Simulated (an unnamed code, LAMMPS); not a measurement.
# Li+ FSI- in vinylene carbonate and ethylene carbonate at 330 K (118 atoms): support functions against a reference

Aim: test how closely localised support functions follow the reference on Li+ FSI- in vinylene carbonate and ethylene carbonate at 330 K (118 atoms), and at what cost. A setting counts as converged where the r.m.s. difference of forces stays under 1 % of the r.m.s. force.

Calculated with the unnamed code; Kohn-Sham DFT, PBE+D3(BJ), PAW (set soft_2), plane waves.

This is a report of a sequence of runs, with most program output left out.

## 1. The structure

The cell holds 118 atoms: 42 O, 30 C, 28 H, 3 N, 6 S, 6 F and 3 Li. Cell: a = 11.602 Å, b = 11.602 Å, c = 11.602 Å, α = 90.0°, β = 90.0°, γ = 90.0°. 6 vinylene carbonate, 4 ethylene carbonate, 3 Li+, 3 FSI- placed at random, at 1.52 g/cm³; overlaps pushed apart, then 10 ps at 550 K with Joung-Cheatham ions (J. Phys. Chem. B 112, 9020 (2008)); MMFF94 bonds, angles, torsions, charges and radii (Halgren, J. Comput. Chem. 17, 490 (1996)) in harmonic and 12-6 forms; charges of ions scaled by 0.8. Snapshot after 30 ps at 330 K and fixed volume.

Before any run, some limits are plain. The network of contacts between molecules at the start is that of the classical potential that made the cell, and needn't be the one that DFT or experiment would give. The density was typed from a rule of thumb and may lie off the real one at this temperature. The Brillouin zone is sampled at Γ only, in a cell whose shortest periodic width is 12 Å.

## 2. The classical run that made the cell

A classical potential supplies the starting structure, since it reaches far longer times than DFT.

This step: classical MD, Joung-Cheatham ions (J. Phys. Chem. B 112, 9020 (2008)); MMFF94 bonds, angles, torsions, charges and radii (Halgren, J. Comput. Chem. 17, 490 (1996)) in harmonic and 12-6 forms; charges of ions scaled by 0.8 (LAMMPS 22 Jul 2025 - Update 4).

in.lmp

```
# Li+ FSI- in vinylene carbonate and ethylene carbonate
units real
atom_style full
boundary p p p
bond_style harmonic
angle_style harmonic
dihedral_style opls
improper_style harmonic
special_bonds lj 0 0 0.5 coul 0 0 0.75
read_data data.lmp
neigh_modify delay 0 every 1 check yes one 4000
comm_modify cutoff 12.0
timestep 0.5
thermo_style custom step time temp pe press density
thermo_modify norm yes
# push overlapping molecules apart
pair_style soft 2.6
pair_coeff * * 0.0
variable a equal ramp(1,60)
fix ad all adapt 1 pair soft a * * v_a
velocity all create 550 320084 mom yes dist gaussian
fix lim all nve/limit 0.03
fix lan all langevin 550 550 50 320085 zero yes
thermo 1000
run 3000 post no
unfix ad
pair_style lj/cut/coul/long 9.0
pair_modify mix arithmetic tail yes
pair_coeff 1 1 0.0763 2.9870   # O
pair_coeff 2 2 0.0678 3.4070   # C
pair_coeff 3 3 0.0763 3.0430   # O
pair_coeff 4 4 0.0678 3.3680   # C
pair_coeff 5 5 0.0216 2.5400   # H
pair_coeff 6 6 0.0721 3.5530   # N
# [... 23 lines left out ...]
compute msd all msd com yes
thermo 7500
fix md all nvt temp 330 330 100
run 30000 post no
print "== T330: mean square displacement over the hold $(c_msd[4]:%.2f) A^2"
unfix md
uncompute msd
write_dump all custom T330.dump id type xs ys zs modify sort id
```

The run is started by

```
$ lmp -in in.lmp -log none -nocite
```

The input also reads data.lmp (atoms, bonds and types; not printed here).

## 3. Plane-wave single point

The first run uses the default basis; a harder plane-wave run follows as the reference for the support functions.

input.yaml

```yaml
crystal:
  lattice:
    - [11.60247, 0.0, 0.0]
    - [0.0, 11.60247, 0.0]
    - [0.0, 0.0, 11.60247]
  atoms:
    - { symbol: O, position: [0.27094, 0.47291, 0.87919] }
    - { symbol: C, position: [0.29818, 0.37197, 0.89269] }
    - { symbol: O, position: [0.41188, 0.33401, 0.88134] }
    - { symbol: C, position: [0.40572, 0.22471, 0.93216] }
    - { symbol: C, position: [0.28997, 0.1815, 0.90119] }
    - { symbol: O, position: [0.22581, 0.2803, 0.91937] }
    - { symbol: H, position: [0.47487, 0.17831, 0.89542] }
    - { symbol: H, position: [0.41181, 0.24214, 0.02404] }
    - { symbol: H, position: [0.28258, 0.15485, 0.80654] }
    - { symbol: H, position: [0.25723, 0.11791, 0.96049] }
    - { symbol: O, position: [0.8497, 0.08638, 0.29551] }
    - { symbol: C, position: [0.89834, 0.0062, 0.24813] }
    - { symbol: O, position: [0.98552, 0.0284, 0.17559] }
    - { symbol: C, position: [0.05146, 0.92744, 0.16817] }
    - { symbol: C, position: [0.97757, 0.83331, 0.21369] }
    - { symbol: O, position: [0.91332, 0.89987, 0.29398] }
    - { symbol: H, position: [0.08719, 0.92011, 0.08152] }
    - { symbol: H, position: [0.12952, 0.94414, 0.21819] }
    - { symbol: H, position: [0.91371, 0.80069, 0.15491] }
    - { symbol: H, position: [0.01686, 0.76214, 0.25481] }
    - { symbol: O, position: [0.16072, 0.74209, 0.40898] }
    - { symbol: C, position: [0.14647, 0.65763, 0.46751] }
    - { symbol: O, position: [0.23733, 0.59789, 0.51028] }
    - { symbol: C, position: [0.18529, 0.52869, 0.59054] }
    - { symbol: C, position: [0.06489, 0.51531, 0.55744] }
    - { symbol: O, position: [0.04748, 0.62392, 0.51076] }
    - { symbol: H, position: [0.21999, 0.44532, 0.58115] }
    - { symbol: H, position: [0.20407, 0.56772, 0.67429] }
    - { symbol: H, position: [0.0284, 0.45442, 0.49914] }
    - { symbol: H, position: [0.00704, 0.49232, 0.62658] }
    - { symbol: O, position: [0.62307, 0.04636, 0.37096] }
    - { symbol: C, position: [0.63512, 0.95776, 0.42344] }
    - { symbol: O, position: [0.70622, 0.93208, 0.5154] }
    - { symbol: C, position: [0.71292, 0.81083, 0.5163] }
    - { symbol: C, position: [0.60088, 0.77519, 0.46609] }
    - { symbol: O, position: [0.58657, 0.8596, 0.38117] }
    - { symbol: H, position: [0.78225, 0.7856, 0.46552] }
    - { symbol: H, position: [0.72085, 0.76402, 0.59657] }
    - { symbol: H, position: [0.60644, 0.68674, 0.43088] }
    - { symbol: H, position: [0.54119, 0.79067, 0.52827] }
    - { symbol: "N", position: [0.71902, 0.47956, 0.2303] }
    - { symbol: S, position: [0.68719, 0.35563, 0.18517] }
    - { symbol: O, position: [0.61806, 0.28318, 0.25914] }
    - { symbol: O, position: [0.77547, 0.29269, 0.12342] }
    - { symbol: F, position: [0.59715, 0.3782, 0.08473] }
    - { symbol: S, position: [0.78587, 0.46433, 0.34439] }
    - { symbol: O, position: [0.82837, 0.35182, 0.38035] }
    - { symbol: O, position: [0.74906, 0.54326, 0.43277] }
    - { symbol: F, position: [0.90706, 0.51391, 0.30377] }
    - { symbol: "N", position: [0.22152, 0.05742, 0.45146] }
    - { symbol: S, position: [0.13466, 0.15051, 0.48768] }
    - { symbol: O, position: [0.02487, 0.14005, 0.43652] }
    - { symbol: O, position: [0.18215, 0.26859, 0.48817] }
    - { symbol: F, position: [0.11096, 0.11425, 0.61805] }
    - { symbol: S, position: [0.34346, 0.08704, 0.49645] }
    - { symbol: O, position: [0.36047, 0.11453, 0.6173] }
    - { symbol: O, position: [0.42506, 0.14916, 0.42424] }
    - { symbol: F, position: [0.39724, 0.96311, 0.48835] }
    - { symbol: "N", position: [0.40209, 0.83682, 0.23128] }
    - { symbol: S, position: [0.41488, 0.93123, 0.13286] }
    - { symbol: O, position: [0.48658, 0.89735, 0.04018] }
    - { symbol: O, position: [0.43126, 0.04855, 0.17477] }
    - { symbol: F, position: [0.29825, 0.93618, 0.06474] }
    - { symbol: S, position: [0.3414, 0.72716, 0.1783] }
    - { symbol: O, position: [0.39558, 0.65907, 0.08724] }
    - { symbol: O, position: [0.21573, 0.73439, 0.16151] }
    - { symbol: F, position: [0.34786, 0.63978, 0.28458] }
    - { symbol: O, position: [0.86712, 0.94283, 0.75021] }
    - { symbol: C, position: [0.96777, 0.91252, 0.74945] }
    - { symbol: O, position: [0.02028, 0.86274, 0.65227] }
    - { symbol: C, position: [0.13474, 0.86528, 0.68443] }
    - { symbol: C, position: [0.14816, 0.91085, 0.78923] }
    - { symbol: O, position: [0.04412, 0.93499, 0.84047] }
    - { symbol: H, position: [0.19835, 0.83231, 0.61678] }
    - { symbol: H, position: [0.21874, 0.95838, 0.8334] }
    - { symbol: O, position: [0.14032, 0.65749, 0.95544] }
    - { symbol: C, position: [0.04284, 0.62311, 0.93362] }
    - { symbol: O, position: [0.99716, 0.61757, 0.82152] }
    [... 34 atom lines left out ...]
    - { symbol: O, position: [0.19378, 0.23521, 0.20207] }
    - { symbol: H, position: [0.09492, 0.50154, 0.21757] }
    - { symbol: H, position: [0.02027, 0.27953, 0.18799] }
    - { symbol: Li, position: [0.86271, 0.16706, 0.42383] }
    - { symbol: Li, position: [0.52364, 0.15979, 0.29871] }
    - { symbol: Li, position: [0.28994, 0.61634, 0.96348] }
kpoints:
  mp_grid: { grid: [1, 1, 1] }
hamiltonian:
  xc: pbe
  dispersion: d3bj
scf:
  occupations: { method: fermi_dirac, width: 0.05 }
output:
  forces: true
  stress: true
  populations: true
  dos:
    method: { smearing: { sigma: 0.08 } }
    de: 0.1
    projected: { site_lists: { C: [C], F: [F], H: [H], Li: [Li], "N": ["N"] } }
  eigenvalues: true
  write_density: true
  write_potential: true
  volumetric_format: npy
```

The run is started by

```
$ dft run input.yaml --threads 8 --pin off --max-ram 15872MiB --backend cpu --events-out ev --progress --plain --runs-dir out
```

Run time: 12 s. Hardware: 8 threads of Arm Neoverse V2, shared host; peak memory 2 GiB.

The program notes that the exchange-correlation potential is rough where the density is thin.

The run gave:

```
free energy                                      : -43802.9442 eV
free energy per atom                             : -371.2114 eV/atom
SCF cycles                                       : 11
pressure                                         : 2.71 GPa
r.m.s. force component                           : 1.327 eV/Å
longest force                                    : 5.766 eV/Å
Fermi energy                                     : 2.168 eV
gap (highest filled to lowest empty level) : 3.593 eV
spilling of the projection                       : 0.01544
```

The r.m.s. force component of 1.3 eV/Å sets the scale for the differences below.

## 4. Plane waves at 750 eV (750 eV)

The grid of the support functions holds more waves than the default cutoff, so they are judged against a harder plane-wave run.

input.yaml, the sections that differ from step 3:

```yaml
output:
  forces: true
  eigenvalues: true
basis:
  ecutwfc: "750 eV"
# crystal, kpoints, hamiltonian, scf: as in step 3
```

Wall time 16 s (8 threads); peak memory 4.2 GiB; 2 min of CPU time.

Forces differ from the reference by 4.1 meV/Å r.m.s., 0.31 % of their size, within a tolerance of 1 %; the energy by -4.6 meV/atom.

## 5. Support functions medium

With localised support functions most steps grow linearly with size, though the diagonalisation grows faster unless the density matrix is cut; this run measures error and cost at this size. Besides, the program derives a nominal cutoff of 631 eV for this run, against the reference's 750.

This step: Kohn-Sham DFT, PBE+D3(BJ), PAW (set soft_2), localised support functions (medium) (unnamed code).

input.yaml, the sections that differ from step 4:

```yaml
scf:
  occupations: { method: fermi_dirac, width: 0.05 }
  eigensolver: { kind: { support_functions: { accuracy: medium } } }
  max_iter: 150
# crystal, kpoints, hamiltonian, output: as in step 4
# basis: removed
```

Wall time 87 s (8 threads); peak memory 5.1 GiB.

The program notes that the band table was not solved further than the SCF left it and it switched symmetry off.

Keys that differ from the reference: basis.ecutwfc removed, support_functions.accuracy = "medium" and scf.max_iter = 150.

Forces differ from the reference by 0.92 meV/Å r.m.s., 0.069 % of their size, well within a tolerance of 1 %; the energy by -0.78 meV/atom. It took 5.5 times the reference's time (shared host, so rough).

## 6. Support functions low

With localised support functions most steps grow linearly with size, though the diagonalisation grows faster unless the density matrix is cut; this run measures error and cost at this size. Besides, the program derives a nominal cutoff of 420 eV for this run, against the reference's 750.

This step: Kohn-Sham DFT, PBE+D3(BJ), PAW (set soft_2), localised support functions (low) (unnamed code).

input.yaml, the sections that differ from step 5:

```yaml
scf:
  occupations: { method: fermi_dirac, width: 0.05 }
  eigensolver: { kind: { support_functions: { accuracy: low } } }
  max_iter: 150
# crystal, kpoints, hamiltonian, output: as in step 5
```

Wall time 78 s (8 threads); peak memory 4.9 GiB.

Keys that differ from the reference: basis.ecutwfc removed, support_functions.accuracy = "low" and scf.max_iter = 150.

Forces differ from the reference by 0.94 meV/Å r.m.s., 0.071 % of their size, well within a tolerance of 1 %; the energy by -0.78 meV/atom. It took 5.0 times the reference's time (shared host, so rough).

## 7. Support functions high

With localised support functions most steps grow linearly with size, though the diagonalisation grows faster unless the density matrix is cut; this run measures error and cost at this size. Besides, the program derives a nominal cutoff of 795 eV for this run, against the reference's 750.

This step: Kohn-Sham DFT, PBE+D3(BJ), PAW (set soft_2), localised support functions (high) (unnamed code).

input.yaml, the sections that differ from step 6:

```yaml
scf:
  occupations: { method: fermi_dirac, width: 0.05 }
  eigensolver: { kind: { support_functions: { accuracy: high } } }
  max_iter: 150
# crystal, kpoints, hamiltonian, output: as in step 6
```

Run time: 7.7 min. Hardware: 8 threads; peak memory 13 GiB; 60 min of CPU time.

Keys that differ from the reference: basis.ecutwfc removed, support_functions.accuracy = "high" and scf.max_iter = 150.

Forces differ from the reference by 0.73 meV/Å r.m.s., 0.055 % of their size, well within a tolerance of 1 %; the energy by -0.87 meV/atom. It took 29 times the reference's time (shared host, so rough).

## 8. Support functions medium, radius 3.51 Å

The radius confines each support function; a larger one gives more freedom and more work per atom. Besides, the program derives a nominal cutoff of 631 eV for this run, against the reference's 750.

This step: Kohn-Sham DFT, PBE+D3(BJ), PAW (set soft_2), localised support functions (medium) (unnamed code).

input.yaml, the sections that differ from step 7:

```yaml
scf:
  occupations: { method: fermi_dirac, width: 0.05 }
  eigensolver: { kind: { support_functions: { accuracy: medium, radius: 3.51 } } }
  max_iter: 150
# crystal, kpoints, hamiltonian, output: as in step 7
```

The job ended after 80 s (8 threads; peak memory 5 GiB; 10 min of CPU time).

Keys that differ from the reference: basis.ecutwfc removed, support_functions.accuracy = "medium", support_functions.radius = 3.51 and scf.max_iter = 150.

Forces differ from the reference by 0.93 meV/Å r.m.s., 0.070 % of their size, well within a tolerance of 1 %; the energy by -0.78 meV/atom. It took 5.1 times the reference's time (shared host, so rough).

## 9. Support functions medium, radius 3.79 Å

input.yaml, the sections that differ from step 8:

```yaml
scf:
  occupations: { method: fermi_dirac, width: 0.05 }
  eigensolver: { kind: { support_functions: { accuracy: medium, radius: 3.79 } } }
  max_iter: 150
# crystal, kpoints, hamiltonian, output: as in step 8
```

It took 99 s on 8 threads; peak memory 5.4 GiB; 13 min of CPU time.

Keys that differ from the reference: basis.ecutwfc removed, support_functions.accuracy = "medium", support_functions.radius = 3.79 and scf.max_iter = 150.

Forces differ from the reference by 0.85 meV/Å r.m.s., 0.064 % of their size, well within a tolerance of 1 %; the energy by -0.78 meV/atom. It took 6.3 times the reference's time (shared host, so rough).

## 10. Support functions medium, radius 4.05 Å

input.yaml, the sections that differ from step 9:

```yaml
scf:
  occupations: { method: fermi_dirac, width: 0.05 }
  eigensolver: { kind: { support_functions: { accuracy: medium, radius: 4.05 } } }
  max_iter: 150
# crystal, kpoints, hamiltonian, output: as in step 9
```

It took 2 min on 8 threads; peak memory 5.9 GiB.

Keys that differ from the reference: basis.ecutwfc removed, support_functions.accuracy = "medium", support_functions.radius = 4.05 and scf.max_iter = 150.

Forces differ from the reference by 0.85 meV/Å r.m.s., 0.064 % of their size, well within a tolerance of 1 %; the energy by -0.78 meV/atom. It took 7.6 times the reference's time (shared host, so rough).

## 11. Support functions medium, radius 4.34 Å

input.yaml, the sections that differ from step 10:

```yaml
scf:
  occupations: { method: fermi_dirac, width: 0.05 }
  eigensolver: { kind: { support_functions: { accuracy: medium, radius: 4.34 } } }
  max_iter: 150
# crystal, kpoints, hamiltonian, output: as in step 10
```

Wall time 2.6 min (8 threads); peak memory 6.6 GiB.

Keys that differ from the reference: basis.ecutwfc removed, support_functions.accuracy = "medium", support_functions.radius = 4.34 and scf.max_iter = 150.

Forces differ from the reference by 0.82 meV/Å r.m.s., 0.062 % of their size, well within a tolerance of 1 %; the energy by -0.78 meV/atom. It took 9.8 times the reference's time (shared host, so rough).

## 12. Support functions medium, radius 4.88 Å

input.yaml, the sections that differ from step 11:

```yaml
scf:
  occupations: { method: fermi_dirac, width: 0.05 }
  eigensolver: { kind: { support_functions: { accuracy: medium, radius: 4.88 } } }
  max_iter: 150
# crystal, kpoints, hamiltonian, output: as in step 11
```

The job ended after 4 min (8 threads; peak memory 8.2 GiB; 32 min of CPU time).

Keys that differ from the reference: basis.ecutwfc removed, support_functions.accuracy = "medium", support_functions.radius = 4.88 and scf.max_iter = 150.

Forces differ from the reference by 0.83 meV/Å r.m.s., 0.063 % of their size, well within a tolerance of 1 %; the energy by -0.78 meV/atom. It took 15 times the reference's time (shared host, so rough).

## 13. Support functions medium, radius 5.42 Å

input.yaml, the sections that differ from step 12:

```yaml
scf:
  occupations: { method: fermi_dirac, width: 0.05 }
  eigensolver: { kind: { support_functions: { accuracy: medium, radius: 5.42 } } }
  max_iter: 150
# crystal, kpoints, hamiltonian, output: as in step 12
```

The job ended after 6 min (8 threads; peak memory 10 GiB; 47 min of CPU time).

Keys that differ from the reference: basis.ecutwfc removed, support_functions.accuracy = "medium", support_functions.radius = 5.42 and scf.max_iter = 150.

Forces differ from the reference by 0.83 meV/Å r.m.s., 0.062 % of their size, well within a tolerance of 1 %; the energy by -0.78 meV/atom. It took 23 times the reference's time (shared host, so rough).

## 14. Support functions medium, radius 3.07 Å

The radius confines each support function; a larger one gives more freedom and more work per atom.

input.yaml, the sections that differ from step 13:

```yaml
scf:
  occupations: { method: fermi_dirac, width: 0.05 }
  eigensolver: { kind: { support_functions: { accuracy: medium, radius: 3.07 } } }
  max_iter: 150
# crystal, kpoints, hamiltonian, output: as in step 13
```

The job ended after 3.9 s (8 threads; peak memory 0.57 GiB).

The program refuses radii under 3.44 Å for these atoms at this level.

(Part 1 of 2 ends here.)

[Logs are printed without paths, hosts, clocks, repeated set-up lines and the standing remarks that a program may print on its own settings, such as how far it seeks lower states.]

[Hosts, paths, dates, database ids (printed as entryN), source tags and the programs' standing remarks are cut or masked in the printed files.]

[The MMFF94 radii named for the starting cell were scaled by 0.96; in molecules described by MMFF94, hydrogen bound to N, O or S took a small fixed 12-6 site in their place.]
